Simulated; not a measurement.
# Magnetic state of CeMnNi4 from several starts

A self-consistent run ends on one state, which hangs on the start. Several orders of CeMnNi4 are therefore started and their energies compared.

Calculated with an electronic-structure code; PBE with U = 6 eV on Ce f; plane-wave spin-polarised DFT, collinear, default PAW files, self-consistent single point.

Report form: the programs' logs are mostly left out.

In doubt: a part-filled 4f shell, where there is one, can sit in one of many states (steps 2, 3, 4, 5, 6), so energies may not be the lowest and differences between runs may mislead; couplings from runs with rigid moments are approximate, which bears on exchange couplings and what follows from them; derivatives with an open 4f shell can jump between states (in some of the runs), which bears on exchange couplings and what follows from them.

## Step 1: The structure

Symmetry: F-43m, No. 216, cubic system. The conventional cell has a = 6.934 Å, b = 6.934 Å, c = 6.934 Å, α = 90.00°, β = 90.00°, γ = 90.00°. Nearest to Ce lie 12 Ni at 2.88 Å and 4 Mn at 3.00 Å. Nearest to Mn lie 12 Ni at 2.87 Å and 4 Ce at 3.00 Å. Ni has 6 Ni at 2.43 to 2.48 Å and 3 Mn at 2.87 Å and 3 Ce at 2.88 Å nearest. Farther neighbours are not listed.

## Step 2: Start 1: ferro ++++++

The density is converged from the given moments; the state reached depends on that start.

All moments start parallel, the simplest order.

Contents of input.yaml:

```yaml
crystal:
  lattice:
    - [0.0, 3.467053, 3.467053]
    - [3.467053, 0.0, 3.467053]
    - [3.467053, 3.467053, 0.0]
  atoms:
    - { symbol: Ce, position: [0.0, 0.0, 0.0], spin: 1.0 }
    - { symbol: Mn, position: [0.75, 0.75, 0.75], spin: 3.5 }
    - { symbol: Ni, position: [0.37620467, 0.37620467, 0.37620467], spin: 1.0 }
    - { symbol: Ni, position: [0.871386, 0.37620467, 0.37620467], spin: 1.0 }
    - { symbol: Ni, position: [0.37620467, 0.37620467, 0.871386], spin: 1.0 }
    - { symbol: Ni, position: [0.37620467, 0.871386, 0.37620467], spin: 1.0 }
magnetization:
  spin_polarized: true
kpoints:
  mp_grid: { grid: [8, 8, 8] }
hamiltonian:
  xc: pbe
  hubbard: { sites: [{ species: Ce, l: f, u_eff: 6.0 }] }
scf:
  occupations: { method: fermi_dirac, width: 0.1 }
checkpoint:
  write: ground.run
  compress: false
  write_wavefunctions: false
  write_every: 100000
```

Command:

```bash
$ dft run input.yaml --threads 4 --pin off --max-ram 8192MiB --backend cpu --events-out ev --progress --plain --runs-dir out
```

The job ended after 54 s (4 threads of Arm Neoverse V2, shared host; peak memory 0.84 GiB).

Site moment by atom:

```
atom  site moment (μB)
 Ce1              0.96
 Mn2             -3.93
 Ni3             -0.37
 Ni4             -0.37
 Ni5             -0.37
 Ni6             -0.37
```

The run ends ferrimagnetic, with moments up to 3.93 μB; some typed moments turned over.

## Step 3: Start 2: antiferro q=(0,0,1/2) +−+−+−+−+−−+

Wavevectors q are in fractions of the reciprocal vectors of the first cell as typed.

Opposed moments come next; the k mesh has the same density, so that energies compare.

To compare like with like, the orbital state of the lowest run so far is carried over.

This order needs a doubled cell of 12 atoms.

Contents of input.yaml:

```yaml
crystal:
  lattice:
    - [0.0, 3.467053, 3.467053]
    - [3.467053, 0.0, 3.467053]
    - [6.934106, 6.934106, 0.0]
  atoms:
    - { symbol: Ce, position: [0.0, 0.0, 0.0], spin: 1.0 }
    - { symbol: Ce, position: [0.0, 0.0, 0.5], spin: -1.0 }
    - { symbol: Mn, position: [0.75, 0.75, 0.375], spin: 3.5 }
    - { symbol: Mn, position: [0.75, 0.75, 0.875], spin: -3.5 }
    - { symbol: Ni, position: [0.37620467, 0.37620467, 0.188102335], spin: 1.0 }
    - { symbol: Ni, position: [0.37620467, 0.37620467, 0.688102335], spin: -1.0 }
    - { symbol: Ni, position: [0.871386, 0.37620467, 0.188102335], spin: 1.0 }
    - { symbol: Ni, position: [0.871386, 0.37620467, 0.688102335], spin: -1.0 }
    - { symbol: Ni, position: [0.37620467, 0.37620467, 0.435693], spin: 1.0 }
    - { symbol: Ni, position: [0.37620467, 0.37620467, 0.935693], spin: -1.0 }
    - { symbol: Ni, position: [0.37620467, 0.871386, 0.188102335], spin: -1.0 }
    - { symbol: Ni, position: [0.37620467, 0.871386, 0.688102335], spin: 1.0 }
magnetization:
  spin_polarized: true
kpoints:
  mp_grid: { grid: [8, 8, 4] }
hamiltonian:
  xc: pbe
  hubbard:
    occupation_matrices:
      a0_more:
        matrix:
          - [0.0115, 0.0, 0.0, 0.0, 0.0, 0.0, 0.0]
          - [0.0, 0.0114, 0.0, 0.0, 0.0, -0.0001, 0.0]
          - [0.0, 0.0, 0.0114, 0.0, 0.0, 0.0, 0.0001]
          - [0.0, 0.0, 0.0, 0.0113, 0.0, 0.0, 0.0]
          - [0.0, 0.0, 0.0, 0.0, 0.9732, 0.0, 0.0]
          - [0.0, -0.0001, 0.0, 0.0, 0.0, 0.0114, 0.0]
          - [0.0, 0.0, 0.0001, 0.0, 0.0, 0.0, 0.0114]
      a0_less:
        matrix:
          - [0.0101, 0.0, 0.0, 0.0, 0.0, 0.0, 0.0]
          - [0.0, 0.0095, 0.0, 0.0, 0.0, -0.0005, 0.0]
          - [0.0, 0.0, 0.0095, 0.0, 0.0, 0.0, 0.0005]
          - [0.0, 0.0, 0.0, 0.0092, 0.0, 0.0, 0.0]
          - [0.0, 0.0, 0.0, 0.0, 0.0089, 0.0, 0.0]
          - [0.0, -0.0005, 0.0, 0.0, 0.0, 0.0098, 0.0]
          - [0.0, 0.0, 0.0005, 0.0, 0.0, 0.0, 0.0098]
    sites:
      - { site: 0, l: f, u_eff: 6.0, starting_ns: [{ spin: up, occupation_matrix: a0_more }, { spin: down, occupation_matrix: a0_less }] }
      - { site: 1, l: f, u_eff: 6.0, starting_ns: [{ spin: up, occupation_matrix: a0_less }, { spin: down, occupation_matrix: a0_more }] }
scf:
  occupations: { method: fermi_dirac, width: 0.1 }
  lower_state_search: "off"
checkpoint:
  write: ground.run
  compress: false
  write_wavefunctions: false
  write_every: 100000
```

Wall time 3.6 min (4 threads); peak memory 3.9 GiB; 14 min of CPU time.

Site moment by atom:

| atom | site moment (μB) |
| --- | --- |
| Ce1 | 0.96 |
| Ce2 | -0.96 |
| Mn3 | 3.96 |
| Mn4 | -3.96 |
| Ni5 | 0.08 |
| Ni6 | -0.08 |
| Ni7 | 0.08 |
| Ni8 | -0.08 |
| Ni9 | 0.18 |
| Ni10 | -0.18 |
| Ni11 | 0.08 |
| Ni12 | -0.08 |

The run ends antiferromagnetic, with moments up to 3.96 μB; some typed moments fell under 0.15 μB, 8.33 meV an atom above the first run in free energy.

## Step 4: Start 3: antiferro q=(0,1/2,1/2) +−+−+−−++−−+

A self-consistent run from these starting moments shows which magnetic state they lead to.

To compare like with like, the orbital state of the lowest run so far is carried over.

This order needs a doubled cell of 12 atoms.

This run holds the same structure in another cell (b 4.903 → 9.806 Å, c 9.806 → 8.493 Å, α 60.0 → 30.0°, β 60.0 → 54.7°).

input.yaml, the sections that differ from step 3:

```yaml
crystal:
  lattice:
    - [0.0, 3.467053, 3.467053]
    - [6.934106, 0.0, 6.934106]
    - [6.934106, 3.467053, 3.467053]
  atoms:
    - { symbol: Ce, position: [0.0, 0.0, 0.0], spin: 1.0 }
    - { symbol: Ce, position: [0.0, 0.5, 0.0], spin: -1.0 }
    - { symbol: Mn, position: [0.75, 0.0, 0.75], spin: 3.5 }
    - { symbol: Mn, position: [0.75, 0.5, 0.75], spin: -3.5 }
    - { symbol: Ni, position: [0.37620467, 0.0, 0.37620467], spin: 1.0 }
    - { symbol: Ni, position: [0.37620467, 0.5, 0.37620467], spin: -1.0 }
    - { symbol: Ni, position: [0.871386, 0.0, 0.37620467], spin: -1.0 }
    - { symbol: Ni, position: [0.871386, 0.5, 0.37620467], spin: 1.0 }
    - { symbol: Ni, position: [0.37620467, 0.752409335, 0.871386], spin: 1.0 }
    - { symbol: Ni, position: [0.37620467, 0.252409335, 0.871386], spin: -1.0 }
    - { symbol: Ni, position: [0.37620467, 0.247590665, 0.37620467], spin: -1.0 }
    - { symbol: Ni, position: [0.37620467, 0.747590665, 0.37620467], spin: 1.0 }
kpoints:
  mp_grid: { grid: [8, 4, 8] }
# magnetization, hamiltonian, scf, checkpoint: as in step 3
```

Run time: 3.9 min. Hardware: 4 threads; peak memory 3.9 GiB.

Site moment by atom:

```csv
atom,site moment (μB)
Ce1,0.96
Ce2,-0.96
Mn3,3.97
Mn4,-3.97
Ni5,-0.05
Ni6,0.05
Ni7,-0.05
Ni8,0.05
Ni9,0.05
Ni10,-0.05
Ni11,0.05
Ni12,-0.05
```

The run ends antiferromagnetic, with moments up to 3.97 μB; some typed moments fell under 0.15 μB, 10.5 meV an atom above the first run in free energy.

## Step 5: Run 4 (antiferro q=(1/2,1/2,1/2) +−+−+−+−+−+−)

To compare like with like, the orbital state of the lowest run so far is carried over.

This order needs a doubled cell of 12 atoms.

This run holds the same structure in another cell (a 4.903 → 9.806 Å, b 9.806 → 8.493 Å, α 30.0 → 33.6°, β 54.7 → 30.0°, γ 60.0 → 30.0°).

input.yaml, the sections that differ from step 4:

```yaml
crystal:
  lattice:
    - [0.0, 6.934106, 6.934106]
    - [3.467053, 3.467053, 6.934106]
    - [3.467053, 6.934106, 3.467053]
  atoms:
    - { symbol: Ce, position: [0.0, 0.0, 0.0], spin: 1.0 }
    - { symbol: Ce, position: [0.5, 0.0, 0.0], spin: -1.0 }
    - { symbol: Mn, position: [0.625, 0.75, 0.75], spin: 3.5 }
    - { symbol: Mn, position: [0.125, 0.75, 0.75], spin: -3.5 }
    - { symbol: Ni, position: [0.811897665, 0.37620467, 0.37620467], spin: 1.0 }
    - { symbol: Ni, position: [0.311897665, 0.37620467, 0.37620467], spin: -1.0 }
    - { symbol: Ni, position: [0.05948833, 0.37620467, 0.37620467], spin: 1.0 }
    - { symbol: Ni, position: [0.55948833, 0.37620467, 0.37620467], spin: -1.0 }
    - { symbol: Ni, position: [0.564307, 0.37620467, 0.871386], spin: 1.0 }
    - { symbol: Ni, position: [0.064307, 0.37620467, 0.871386], spin: -1.0 }
    - { symbol: Ni, position: [0.564307, 0.871386, 0.37620467], spin: 1.0 }
    - { symbol: Ni, position: [0.064307, 0.871386, 0.37620467], spin: -1.0 }
kpoints:
  mp_grid: { grid: [4, 8, 8] }
# magnetization, hamiltonian, scf, checkpoint: as in step 4
```

Run time: 2.8 min. Hardware: 4 threads; peak memory 2.6 GiB; 11 min of CPU time.

The run ends antiferromagnetic, with moments up to 3.97 μB; some typed moments turned over, 12.7 meV an atom above the first run in free energy.

## Step 6: Order 5, typed as antiferro q=(1/2,1/2,1/2) +−+−+−−+−+−+

To compare like with like, the orbital state of the lowest run so far is carried over.

This order needs a doubled cell of 12 atoms.

input.yaml: that of step 5 with these lines changed.

```diff
@@ -12,8 +12,8 @@
     - { symbol: Ni, position: [0.311897665, 0.37620467, 0.37620467], spin: -1.0 }
-    - { symbol: Ni, position: [0.05948833, 0.37620467, 0.37620467], spin: 1.0 }
-    - { symbol: Ni, position: [0.55948833, 0.37620467, 0.37620467], spin: -1.0 }
-    - { symbol: Ni, position: [0.564307, 0.37620467, 0.871386], spin: 1.0 }
-    - { symbol: Ni, position: [0.064307, 0.37620467, 0.871386], spin: -1.0 }
-    - { symbol: Ni, position: [0.564307, 0.871386, 0.37620467], spin: 1.0 }
-    - { symbol: Ni, position: [0.064307, 0.871386, 0.37620467], spin: -1.0 }
+    - { symbol: Ni, position: [0.05948833, 0.37620467, 0.37620467], spin: -1.0 }
+    - { symbol: Ni, position: [0.55948833, 0.37620467, 0.37620467], spin: 1.0 }
+    - { symbol: Ni, position: [0.564307, 0.37620467, 0.871386], spin: -1.0 }
+    - { symbol: Ni, position: [0.064307, 0.37620467, 0.871386], spin: 1.0 }
+    - { symbol: Ni, position: [0.564307, 0.871386, 0.37620467], spin: -1.0 }
+    - { symbol: Ni, position: [0.064307, 0.871386, 0.37620467], spin: 1.0 }
 magnetization:
```

Run time: 2.7 min. Hardware: 4 threads; peak memory 2.6 GiB; 11 min of CPU time.

The run ends antiferromagnetic, with moments up to 3.97 μB; some typed moments turned over, 12.7 meV an atom above the first run in free energy.

## Step 7: The states side by side

Lowest of the starts tried; no proof of the ground state; «order kept» is no where a typed moment turned over or fell under 0.15 μB. Ranking, by row:

```csv
typed order,final state,order kept,energy over the lowest (meV an atom),energy (meV a magnetic atom),largest moment (μB),net moment (μB a cell),atoms
ferro ++++++,ferrimagnetic,no,0,0,3.933,-4.402,6
"antiferro q=(0,0,1/2) +-+-+-+-+--+",antiferromagnetic,no,8.328,8.328,3.959,0,12
"antiferro q=(0,1/2,1/2) +-+-+--++--+",antiferromagnetic,no,10.49,10.49,3.968,0,12
"antiferro q=(1/2,1/2,1/2) +-+-+--+-+-+",antiferromagnetic,no,12.71,12.71,3.97,0,12
"antiferro q=(1/2,1/2,1/2) +-+-+-+-+-+-",antiferromagnetic,no,12.71,12.71,3.97,0,12
```

## Step 8: Outcome

```json
{
  "lowest state found": "ferrimagnetic (typed ferro ++++++)",
  "largest site moment in that state": "3.93 μB",
  "net moment a cell in that state": "-4.4 μB",
  "next state": "antiferromagnetic, 8.33 meV a magnetic atom higher"
}
```

Of the runs that finished, the ferrimagnetic state from the start «ferro ++++++» lies lowest, with moments up to 3.93 μB, 8.3 meV a magnetic atom below the next, an antiferromagnetic state. A coupling run on the lowest state with moments reads a negative rotation (-9.2 meV a cell at q = (0.00, 0.12, -0.50) of its cell, a point of a coarse mesh), so another order, collinear or not, may lie lower; for orders in the ranking the self-consistent energies outweigh this reading. These are free energies at a smearing of 0.1 eV; extrapolated to zero width the step to the next state is 9.62 meV a magnetic atom.

To bear in mind: Only free energies at a smearing of 0.1 eV are compared; with states at the Fermi level the differences shift at zero width. Only 4 distinct collinear end states were compared; further patterns, canted and longer-period orders are not in the ranking. The cell is a computed entry of a database, at its computed volume; whether it is the phase that this substance takes at low temperature was not checked, so the results belong to this structure alone. Compounds of Ce, Sm and Yb can be of mixed valence; a U then imposes a local moment that the real crystal need not have. Open f shells have many stationary orbital fillings and no spin–orbit coupling acts here, so the state need not be the lowest and spin-only moments miss the orbital part.

[Logs and program files are shortened in this print: banners, set-up blocks, solver, clock and traceback lines can be left out without a mark of their own.]

[Logs are printed without paths, hosts, clocks, repeated set-up lines and the standing remarks that a program may print on its own settings, such as how far it seeks lower states.]

[Hosts, paths, dates, database ids (printed as entryN), source tags and the programs' standing remarks are cut or masked in the printed files.]

[Where a cell is said to come from a database of computed structures, the database is the Materials Project.]
